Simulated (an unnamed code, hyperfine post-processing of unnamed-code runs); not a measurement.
# Where the muon stops in Na2MoO4, part 2 of 2

Aim: the sites at which an implanted muon comes to rest in Na2MoO4, and what a muon-spin experiment would see there. The muon is a hydrogen atom in the runs.

unnamed code; PBE.

So far. Step 3 (Start at (0.000, 0.007, -0.004), neutral cell): Nearest to the muon at the end: Na 2.03 Å, Na 2.03 Å, Na 2.03 Å, Na 2.04 Å, O 2.15 Å, O 2.17 Å. The cell's moment is 1.00 μB; no contact coupling was obtained. Step 4 (Start at (0.868, 0.286, 0.713), cell charge +1): Nearest to the muon at the end: O 1.02 Å, O 1.65 Å, Na 2.14 Å, Mo 2.35 Å, Na 2.60 Å, Mo 2.62 Å. The second moment of the nuclear dipoles gives a zero-field width Δ of 0.136 μs⁻¹.

## (5) Start at (1.072, 0.091, 0.680), neutral cell

Level of this step: DFT, PBE, plane-wave PAW, PAW set soft_1, collinear spin, scalar-relativistic (unnamed code).

The electron is added to the relaxed positive state, to see whether it binds there.

input.yaml reads:

```yaml
crystal:
  lattice:
    - [4.55443967, 0.0, 4.55443967]
    - [4.55443967, 4.55443967, 0.0]
    - [-4.55443967, 0.0, 4.55443967]
  atoms:
    - { symbol: Mo, position: [0.7267958738, 0.5252740722, 0.7483631298] }
    - { symbol: Mo, position: [0.4884711711, 0.0158360454, 0.5061593734] }
    - { symbol: Na, position: [0.6056896467, 0.2832383365, 0.129464612] }
    - { symbol: Na, position: [0.0943503787, 0.7767771191, 0.1413963107] }
    - { symbol: Na, position: [0.1153716964, 0.7110107531, 0.6180115402] }
    - { symbol: Na, position: [0.1288000604, 0.2551946686, 0.1236093073] }
    - { symbol: O, position: [0.8997970539, 0.2412552537, 0.8234059997] }
    - { symbol: O, position: [0.8250670058, 0.7701998042, 0.3810164208] }
    - { symbol: O, position: [0.8283481218, 0.7562508501, 0.8702814503] }
    - { symbol: O, position: [0.3818920817, 0.2560919452, 0.8425717546] }
    - { symbol: O, position: [0.394901713, 0.7345404731, 0.8730841059] }
    - { symbol: O, position: [0.3887755045, 0.223077811, 0.3772991896] }
    - { symbol: O, position: [0.8330488338, 0.3189749758, 0.4164193255] }
    - { symbol: O, position: [0.3347406405, 0.827698083, 0.4312936051] }
    - { symbol: H, position: [1.071730218, 0.090979809, 0.680143875], spin: 0.8 }
magnetization:
  spin_polarized: true
kpoints:
  mp_grid: { grid: [2, 2, 2] }
scf:
  lower_state_search: "off"
  occupations: { method: fermi_dirac, width: 0.02 }
hamiltonian:
  xc: pbe
  pseudopotentials: { kind: paw, paw: { folder: soft_1 } }
output:
  forces: true
# [... lines on directions and stored grids left out ...]
relax:
  f_tol: 0.03
  max_steps: 35
```

On the command line:

```
$ dft run input.yaml --threads 4 --pin off --max-ram 8192MiB --backend cpu --events-out ev --progress --plain --runs-dir out
```

Numbers of over 12 decimals in the logs are rounded to 6 here.

Log:

```text
[...]
Crystal: 15 atoms, lattice volume = 188.945 Å³
Basis set: ecut = 420 eV, 3695 PW (Γ), exchange–correlation on 90×90×90 points (8 copies of the dense FFT grid, shifted against one another)
Bands: 72, of which v1, the nominal top of the filled ones, is band 57 counted from 1 (56 counted from 0)
Symmetry: 1 space group operations
[...]
k-points: 8
[...]
Starting moments: Σ|m| = 0.8 μB on 1 of 15 sites
[...]
SCF iter   1: F=—  HF=-20438.828407 eV  |F-HF|=—  |Δ(HF+E_count)|=         —  Δρ=7.54e-2 (↑7.50e-2 ↓7.54e-2)  dr2=7.84e1  dr2_m=2.41e-1  M=0.061 μB ∫|m|=0.210 μB  β_m=0.30  ethr=3.10e-3  ⟨swp⟩=6.0  Hψ=3908  notcnv=0  defer=27
[...]
spin=Collinear: Kerker preconditioning applied to the charge; magnetization (m = ρ↑ − ρ↓) channel mixes plain (no charge-response kernel on spin).
[...]
--- Relaxed structure (9 steps of the walk, 9 accepted, 0 SCFs on fresh bases) ---
  F+E_penalty+E_count = -20420.94117080 eV   max|allowed force component| = 2.150e-2 eV/Å
  atoms:
    - { symbol: Mo, position: [0.707568, 0.562074, 0.771935] }
    - { symbol: Mo, position: [0.495223, 0.00742966, 0.500987] }
    - { symbol: Na, position: [0.619645, 0.278147, 0.133421] }
    - { symbol: Na, position: [0.099268, 0.779336, 0.140606] }
    - { symbol: Na, position: [0.117077, 0.711794, 0.620492] }
    - { symbol: Na, position: [0.112265, 0.258124, 0.128773] }
    - { symbol: O, position: [0.901273, 0.241539, 0.818751] }
    - { symbol: O, position: [0.833192, 0.768188, 0.382811] }
    - { symbol: O, position: [0.835349, 0.771802, 0.887020] }
    - { symbol: O, position: [0.384587, 0.245016, 0.838716] }
    - { symbol: O, position: [0.369276, 0.754141, 0.867241] }
    - { symbol: O, position: [0.388208, 0.218678, 0.375019] }
    - { symbol: O, position: [0.843127, 0.296197, 0.425245] }
    - { symbol: O, position: [0.358285, 0.802729, 0.408894] }
    - { symbol: H, position: [1.053436, 0.091206, 0.662609] }
[key lines of the parts left out:]
SCF converged after 4 iterations
Magnetization: 1.0000 μB (57.0000 up, 56.0000 down)
Free energy (F): -20420.941171 eV
Fermi energy:    8.197452 eV
```

Elapsed: 65 s, on 4 threads of Arm Neoverse N1, shared host; peak memory 0.71 GiB; 4.1 min of CPU time.

Relaxation path:

```
step  energy less that of the first step (eV)  largest force component (eV/Å)
   1                                   0.0000                          1.6129
   2                                  -0.2858                          0.7138
   3                                  -0.3688                          0.4210
   4                                  -0.3952                          0.2546
   5                                  -0.4091                          0.1289
   6                                  -0.4109                          0.0847
   7                                  -0.4111                          0.0943
   8                                  -0.4119                          0.0212
   9                                  -0.4119                          0.0215
```

The atoms that moved most (Å):

```
atom      dx      dy      dz  length
 Mo1  -0.027   0.168   0.020   0.171
 O11  -0.001   0.089  -0.143   0.169
 O13  -0.098  -0.104   0.086   0.167
 H15  -0.002   0.001  -0.163   0.163
 O14   0.096  -0.114   0.005   0.149
  O9   0.026   0.071   0.108   0.132
 Na6  -0.085   0.013  -0.052   0.101
 Na3   0.022  -0.023   0.082   0.088
```

The relaxed structure:

```
Mo Na O H
1.0
     4.55444    0.00000    4.55444
     4.55444    4.55444    0.00000
    -4.55444    0.00000    4.55444
Mo Na O H
2 4 8 1
Direct
  0.70757 0.56207 0.77193
  0.49522 0.00743 0.50099
  0.61964 0.27815 0.13342
  0.09927 0.77934 0.14061
  0.11708 0.71179 0.62049
  0.11227 0.25812 0.12877
  0.90127 0.24154 0.81875
  0.83319 0.76819 0.38281
  0.83535 0.77180 0.88702
  0.38459 0.24502 0.83872
  0.36928 0.75414 0.86724
  0.38821 0.21868 0.37502
  0.84313 0.29620 0.42524
  0.35829 0.80273 0.40889
  0.05344 0.09121 0.66261
```

Nearest to the muon at the end: O 0.99 Å, O 1.81 Å, Na 2.13 Å, Mo 2.40 Å, O 2.48 Å, Mo 2.72 Å. The cell's moment is 1.00 μB; no contact coupling was obtained.

## (6) The sites together

```
start  cell charge  energy above the lowest of this charge (eV)  nearest atoms (Å)  A_iso (MHz)  Δ (μs⁻¹)
    1           +1                                         0.00     O 1.03, O 1.64            -     0.136
    1            0                                         1.49   Na 2.03, Na 2.03            -         -
    2           +1                                         0.00     O 1.02, O 1.65            -     0.136
    2            0                                         0.00     O 0.99, O 1.81            -         -
```

## (7) Outcome

```json
{"lowest site found, positive muon": "O 1.03, O 1.64 Å; Δ 0.136 μs⁻¹", "lowest site found, neutral cell": "O 0.99, O 1.81 Å; no coupling read"}
```

**Reading.** The positive muon binds to one O at 1.03 Å. In zero field the polarisation of the positive muon would relax on a scale of 1/Δ = 7.4 μs. Two starts end with the same nearest neighbours, probably on sites alike in the crystal; the cell's shape and the force tolerance can still part their energies a little. Only a few starting points were tried, so a lower site may exist. The muon is held at rest: its zero-point motion, several tenths of an eV, can reorder sites and changes contact couplings. A charged cell sits in a uniform background, and the muon's images lie only 6.4 Å apart, which can shift site energies by tenths of an eV. Semilocal functionals tend to spread the electron of a neutral centre too far.

[Logs are printed without paths, hosts, clocks, repeated set-up lines and the standing remarks that a program may print on its own settings, such as how far it seeks lower states.]

[Hosts, paths, dates, database ids (printed as entryN), source tags and the programs' standing remarks are cut or masked in the printed files.]
